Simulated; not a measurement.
# ZrRh (Pm-3m): Grüneisen parameters

Aim: how the phonons of ZrRh (Pm-3m) shift with volume, and the thermal expansion that follows.

Method: DFT PBEsol, scalar-relativistic, plane waves, PAW; PAW set soft_1.

This is a report of a sequence of runs, with most program output left out.

## Step 1: Set-up

Symmetry: Pm-3m, No. 221, cubic system. The conventional cell has a = 3.254 Å, b = 3.254 Å, c = 3.254 Å, α = 90.00°, β = 90.00°, γ = 90.00°. Nearest to Zr lie 8 Rh at 2.82 Å. Nearest to Rh lie 8 Zr at 2.82 Å. Farther neighbours are not listed.

As a file:

```cif
data_structure
_symmetry_space_group_name_H-M 'Pm-3m'
_symmetry_Int_Tables_number 221
_cell_length_a 3.2539
_cell_length_b 3.2539
_cell_length_c 3.2539
_cell_angle_alpha 90.000
_cell_angle_beta 90.000
_cell_angle_gamma 90.000
_cell_volume 34.45
loop_
_atom_site_label
_atom_site_type_symbol
_atom_site_symmetry_multiplicity
_atom_site_Wyckoff_symbol
_atom_site_fract_x
_atom_site_fract_y
_atom_site_fract_z
_atom_site_occupancy
Zr1 Zr 1 b 0.50000 0.50000 0.50000 1
Rh1 Rh 1 a 0.00000 0.00000 0.00000 1
```

## Step 2: Response at finite wavevector

The cell comes from relaxations at this level that are not shown. Stability and thermal properties need the whole zone. Linear response on a 4×4×4 q mesh gives force constants as far as a supercell of that size would.

File input.yaml:

```yaml
crystal:
  lattice:
    - [3.2539339008, 0.0, 0.0]
    - [0.0, 3.2539339008, 0.0]
    - [0.0, 0.0, 3.2539339008]
  atoms:
    - { symbol: Zr, position: [0.5, 0.5, 0.5] }
    - { symbol: Rh, position: [0.0, 0.0, 0.0] }
kpoints:
  mp_grid: { grid: [16, 16, 16] }
hamiltonian:
  xc: pbesol
  pseudopotentials: { kind: paw, paw: { folder: soft_1 }, xc_functional: pbe }
scf:
  occupations: { method: methfessel_paxton, width: 0.2 }
output:
  eigenvalues: true
phonons:
  method: dfpt
  qmesh: [4, 4, 4]
  temperatures: { t_max: 1000, t_step: 50 }
  qpath:
    path:
      - [[0.0, 0.0, 0.0], [0.0, 0.5, 0.0], [0.5, 0.5, 0.0], [0.0, 0.0, 0.0], [0.5, 0.5, 0.5], [0.0, 0.5, 0.0]]
      - [[0.5, 0.5, 0.5], [0.5, 0.5, 0.0]]
    npoints: 10
```

Command:

```bash
dft run input.yaml --threads 4 --pin off --max-ram 10240MiB --backend cpu --events-out ev --progress --plain --runs-dir out
```

Run time: 10 min. Hardware: 4 threads of Arm Neoverse V1, shared host; peak memory 3.6 GiB; 39 min of CPU time.

This step gave:

```
volume per atom                                         : 17.23 Å³
gap on the k-mesh                                       : 0 eV
sum-rule residual before enforcement                    : 5.62e-5 eV/Å²
lowest frequency on the path                            : -49.84 cm⁻¹
point group                                             : m-3m
highest frequency on the path or at a solved wavevector : 223.1 cm⁻¹
highest optical mode at the zone centre (no LO-TO term) : 163.5 cm⁻¹
lowest optical zone-centre mode                         : 163.5 cm⁻¹
lowest mode on the q mesh (acoustic modes at Γ apart)   : -49.84 cm⁻¹
```

Frequencies (cm⁻¹) solved at each irreducible wavevector; negative means imaginary. Frequencies by wavevector, by row:

| q in reciprocal lattice units | star | mode 1 | mode 2 | mode 3 | mode 4 | mode 5 | mode 6 |
| --- | --- | --- | --- | --- | --- | --- | --- |
| 0 0 0 | 1 | 0 | 0 | 0 | 163.5 | 163.5 | 163.5 |
| 0 0 0.25 | 6 | 52.8 | 52.8 | 96.8 | 149.3 | 149.3 | 165.4 |
| 0 0 -0.5 | 3 | 86.2 | 86.2 | 103 | 103 | 115.1 | 223.1 |
| 0 0.25 0.25 | 12 | 41.4 | 66.8 | 67.8 | 134.3 | 156.4 | 174.3 |
| 0 0.25 -0.5 | 12 | 44.3 | 68.9 | 83.3 | 115.5 | 162.3 | 213.7 |
| 0 -0.5 -0.5 | 3 | 53.4 | 53.4 | 70 | 124 | 198.3 | 198.3 |
| 0.25 0.25 0.25 | 8 | -49.8 | 35.5 | 35.5 | 159.7 | 162.5 | 162.5 |
| 0.25 0.25 -0.5 | 12 | 28.2 | 65.8 | 74.3 | 141.2 | 160.1 | 203.7 |
| 0.25 -0.5 -0.5 | 6 | 51.5 | 78.6 | 78.6 | 152.7 | 195.4 | 195.4 |
| -0.5 -0.5 -0.5 | 1 | 74.6 | 74.6 | 74.6 | 192.4 | 192.4 | 192.4 |

Symmetry leaves 10 wavevectors to solve. The lowest mode among them, the acoustic zeros apart, lies at q = (0.25, 0.25, 0.25) and is imaginary, 49.8i cm⁻¹, so the energy falls along it.

## Step 3: Relaxing at another volume, volume ratio 0.97

The volume is scaled by 0.97 and held; symmetry leaves nothing to relax, so this is a single point. The modes can then be followed against volume.

input.yaml, the sections that differ from step 2:

```yaml
crystal:
  lattice:
    - [3.2210636343, 0.0, 0.0]
    - [0.0, 3.2210636343, 0.0]
    - [0.0, 0.0, 3.2210636343]
  atoms:
    - { symbol: Zr, position: [0.5, 0.5, 0.5] }
    - { symbol: Rh, position: [0.0, 0.0, 0.0] }
output:
  forces: true
  stress: true
  eigenvalues: true
# kpoints, hamiltonian, scf: as in step 2
# phonons: removed
```

It took 2 s on 4 threads; peak memory 0.38 GiB; 7 s of CPU time.

Numbers from this step:

```
pressure        : 5.853 GPa
volume per atom : 16.71 Å³
```

The run ends at a pressure of 5.85 GPa.

## Step 4: Phonons at the other volume, volume ratio 0.97

The phonons are repeated at this volume on the same k and q meshes.

Changes to input.yaml since step 3:

```diff
@@ -16,4 +16,11 @@
 output:
-  forces: true
-  stress: true
   eigenvalues: true
+phonons:
+  method: dfpt
+  qmesh: [4, 4, 4]
+  temperatures: { t_max: 1000, t_step: 50 }
+  qpath:
+    path:
+      - [[0.0, 0.0, 0.0], [0.0, 0.5, 0.0], [0.5, 0.5, 0.0], [0.0, 0.0, 0.0], [0.5, 0.5, 0.5], [0.0, 0.5, 0.0]]
+      - [[0.5, 0.5, 0.5], [0.5, 0.5, 0.0]]
+    npoints: 10
```

Wall time 10 min (4 threads); peak memory 3.4 GiB.

Numbers from this step:

| Item | Value |
| --- | --- |
| sum-rule residual before enforcement | 1.53e-4 eV/Å² |
| lowest frequency on the path | -56.61 cm⁻¹ |
| highest frequency on the path or at a solved wavevector | 231.9 cm⁻¹ |
| highest optical mode at the zone centre (no LO-TO term) | 177.2 cm⁻¹ |
| lowest optical zone-centre mode | 177.2 cm⁻¹ |
| lowest mode on the q mesh (acoustic modes at Γ apart) | -56.61 cm⁻¹ |

Frequencies (cm⁻¹) solved at each irreducible wavevector; negative means imaginary. Frequencies by wavevector, by row:

| q in reciprocal lattice units | star | mode 1 | mode 2 | mode 3 | mode 4 | mode 5 | mode 6 |
| --- | --- | --- | --- | --- | --- | --- | --- |
| 0 0 0 | 1 | 0 | 0 | 0 | 177.2 | 177.2 | 177.2 |
| 0 0 0.25 | 6 | 56.6 | 56.6 | 104.2 | 161.7 | 161.7 | 176.1 |
| 0 0 -0.5 | 3 | 96.2 | 96.2 | 110.9 | 110.9 | 122.4 | 231.9 |
| 0 0.25 0.25 | 12 | 42.5 | 73.4 | 77.4 | 146.2 | 165.8 | 189.7 |
| 0 0.25 -0.5 | 12 | 54.2 | 69.3 | 94.4 | 124 | 176.4 | 225.9 |
| 0 -0.5 -0.5 | 3 | 57.3 | 57.3 | 84.8 | 132.9 | 213.4 | 213.4 |
| 0.25 0.25 0.25 | 8 | -56.6 | 41.6 | 41.6 | 170.8 | 174.9 | 174.9 |
| 0.25 0.25 -0.5 | 12 | 41.7 | 68.8 | 88.3 | 149.8 | 174.6 | 216.2 |
| 0.25 -0.5 -0.5 | 6 | 70 | 86.9 | 86.9 | 161.4 | 208 | 208 |
| -0.5 -0.5 -0.5 | 1 | 88.8 | 88.8 | 88.8 | 202.1 | 202.1 | 202.1 |

The highest optical mode at the zone centre (no LO-TO term) is 177.2 cm⁻¹, +13.8 cm⁻¹ against the base run.

## Step 5: Relaxing at another volume, volume ratio 1.03

The volume is scaled by 1.03 and held; symmetry leaves nothing to relax, so this is a single point. The modes can then be followed against volume.

input.yaml, the sections that differ from step 4:

```yaml
crystal:
  lattice:
    - [3.2861531636, 0.0, 0.0]
    - [0.0, 3.2861531636, 0.0]
    - [0.0, 0.0, 3.2861531636]
  atoms:
    - { symbol: Zr, position: [0.5, 0.5, 0.5] }
    - { symbol: Rh, position: [0.0, 0.0, 0.0] }
output:
  forces: true
  stress: true
  eigenvalues: true
# kpoints, hamiltonian, scf: as in step 4
# phonons: removed
```

Run time: 2.6 s. Hardware: 4 threads; peak memory 0.39 GiB; 7.8 s of CPU time.

This step gave:

```yaml
pressure: -5.005 GPa
volume_per_atom: 17.74 Å³
```

The run ends at a pressure of -5.00 GPa.

## Step 6: Phonons at the other volume, volume ratio 1.03

Changes to input.yaml since step 5:

```diff
@@ -16,4 +16,11 @@
 output:
-  forces: true
-  stress: true
   eigenvalues: true
+phonons:
+  method: dfpt
+  qmesh: [4, 4, 4]
+  temperatures: { t_max: 1000, t_step: 50 }
+  qpath:
+    path:
+      - [[0.0, 0.0, 0.0], [0.0, 0.5, 0.0], [0.5, 0.5, 0.0], [0.0, 0.0, 0.0], [0.5, 0.5, 0.5], [0.0, 0.5, 0.0]]
+      - [[0.5, 0.5, 0.5], [0.5, 0.5, 0.0]]
+    npoints: 10
```

Elapsed: 11 min, on 4 threads; peak memory 3.6 GiB.

Numbers from this step:

| Property | Result |
| --- | --- |
| sum-rule residual before enforcement | 1.46e-5 eV/Å² |
| lowest frequency on the path | -44.44 cm⁻¹ |
| highest frequency on the path or at a solved wavevector | 214.6 cm⁻¹ |
| highest optical mode at the zone centre (no LO-TO term) | 149.8 cm⁻¹ |
| lowest optical zone-centre mode | 149.8 cm⁻¹ |
| lowest mode on the q mesh (acoustic modes at Γ apart) | -44.44 cm⁻¹ |

Frequencies (cm⁻¹) solved at each irreducible wavevector; negative means imaginary. Frequencies by wavevector, by row:

| q in reciprocal lattice units | star | mode 1 | mode 2 | mode 3 | mode 4 | mode 5 | mode 6 |
| --- | --- | --- | --- | --- | --- | --- | --- |
| 0 0 0 | 1 | 0 | 0 | 0 | 149.8 | 149.8 | 149.8 |
| 0 0 0.25 | 6 | 49 | 49 | 89.4 | 137.2 | 137.2 | 155.1 |
| 0 0 -0.5 | 3 | 76.5 | 76.5 | 95.3 | 95.3 | 108 | 214.6 |
| 0 0.25 0.25 | 12 | 39.8 | 58.4 | 60.4 | 122.7 | 147.6 | 159.6 |
| 0 0.25 -0.5 | 12 | 31.8 | 67.9 | 72 | 107.3 | 148.8 | 202.2 |
| 0 -0.5 -0.5 | 3 | 48 | 48 | 53.7 | 115.2 | 184.2 | 184.2 |
| 0.25 0.25 0.25 | 8 | -44.4 | 28.1 | 28.1 | 149.3 | 150.8 | 150.8 |
| 0.25 0.25 -0.5 | 12 | -12.3 | 59.6 | 62.6 | 133.1 | 146.2 | 192.1 |
| 0.25 -0.5 -0.5 | 6 | 27.6 | 69.5 | 69.5 | 144.2 | 183.8 | 183.8 |
| -0.5 -0.5 -0.5 | 1 | 59.8 | 59.8 | 59.8 | 183.1 | 183.1 | 183.1 |

The highest optical mode at the zone centre (no LO-TO term) is 149.8 cm⁻¹, -13.6 cm⁻¹ against the base run.

## Step 7: Grüneisen parameters

The Grüneisen parameter of a mode is minus the logarithmic change of its frequency with volume, −d ln ω / d ln V; weighted by heat capacity it gives the expansion.

Numbers from this step:

```yaml
bulk_modulus: 180.9 GPa
```

Phonon branches along the path, in cm⁻¹:

| point | branch 1 | branch 2 | branch 3 | branch 4 | branch 5 | branch 6 |
| --- | --- | --- | --- | --- | --- | --- |
| Γ | 0 | 0 | 0 | 164 | 164 | 164 |
| halfway | 53 | 53 | 97 | 149 | 149 | 165 |
| X | 86 | 86 | 103 | 103 | 115 | 223 |
| halfway | 44 | 69 | 83 | 116 | 162 | 214 |
| M | 53 | 53 | 70 | 124 | 198 | 198 |
| halfway | 41 | 67 | 68 | 134 | 156 | 174 |
| Γ | 0 | 0 | 0 | 164 | 164 | 164 |
| halfway | -50 | 36 | 36 | 160 | 162 | 162 |
| R | 75 | 75 | 75 | 192 | 192 | 192 |
| halfway | 28 | 66 | 74 | 141 | 160 | 204 |
| X | 86 | 86 | 103 | 103 | 115 | 223 |
| jump to R | 75 | 75 | 75 | 192 | 192 | 192 |
| halfway | 52 | 79 | 79 | 153 | 195 | 195 |
| M | 53 | 53 | 70 | 124 | 198 | 198 |

The same for volume x 0.97:

| point | branch 1 | branch 2 | branch 3 | branch 4 | branch 5 | branch 6 |
| --- | --- | --- | --- | --- | --- | --- |
| Γ | 0 | 0 | 0 | 177 | 177 | 177 |
| X | 96 | 96 | 111 | 111 | 122 | 232 |
| M | 57 | 57 | 85 | 133 | 213 | 213 |
| Γ | 0 | 0 | 0 | 177 | 177 | 177 |
| R | 89 | 89 | 89 | 202 | 202 | 202 |
| X | 96 | 96 | 111 | 111 | 122 | 232 |
| R | 89 | 89 | 89 | 202 | 202 | 202 |
| M | 57 | 57 | 85 | 133 | 213 | 213 |

The same for volume x 1.03:

| point | branch 1 | branch 2 | branch 3 | branch 4 | branch 5 | branch 6 |
| --- | --- | --- | --- | --- | --- | --- |
| Γ | 0 | 0 | 0 | 150 | 150 | 150 |
| X | 76 | 76 | 95 | 95 | 108 | 215 |
| M | 48 | 48 | 54 | 115 | 184 | 184 |
| Γ | 0 | 0 | 0 | 150 | 150 | 150 |
| R | 60 | 60 | 60 | 183 | 183 | 183 |
| X | 76 | 76 | 95 | 95 | 108 | 215 |
| R | 60 | 60 | 60 | 183 | 183 | 183 |
| M | 48 | 48 | 54 | 115 | 184 | 184 |

## Step 8: What came out

```yaml
bulk_modulus: 181 GPa
```

**Reading.** No expansion is given, because modes are imaginary at one volume or more. The highest optical mode at Γ goes from 177 to 150 cm⁻¹ as the cell grows, a Grüneisen parameter of 2.80. Branches are matched by rank, so values near crossings are rough. With no gap, or one that is small against the smearing, the frequencies hang on the k mesh and the smearing, most of all near Kohn anomalies. The phonon runs are without spin polarisation, although the cell has an odd electron count. The PAW files were made for PBE and serve the other functionals too.

[Logs are printed without paths, hosts, clocks, repeated set-up lines and the standing remarks that a program may print on its own settings, such as how far it seeks lower states.]

[Hosts, paths, dates, database ids (printed as entryN), source tags and the programs' standing remarks are cut or masked in the printed files.]
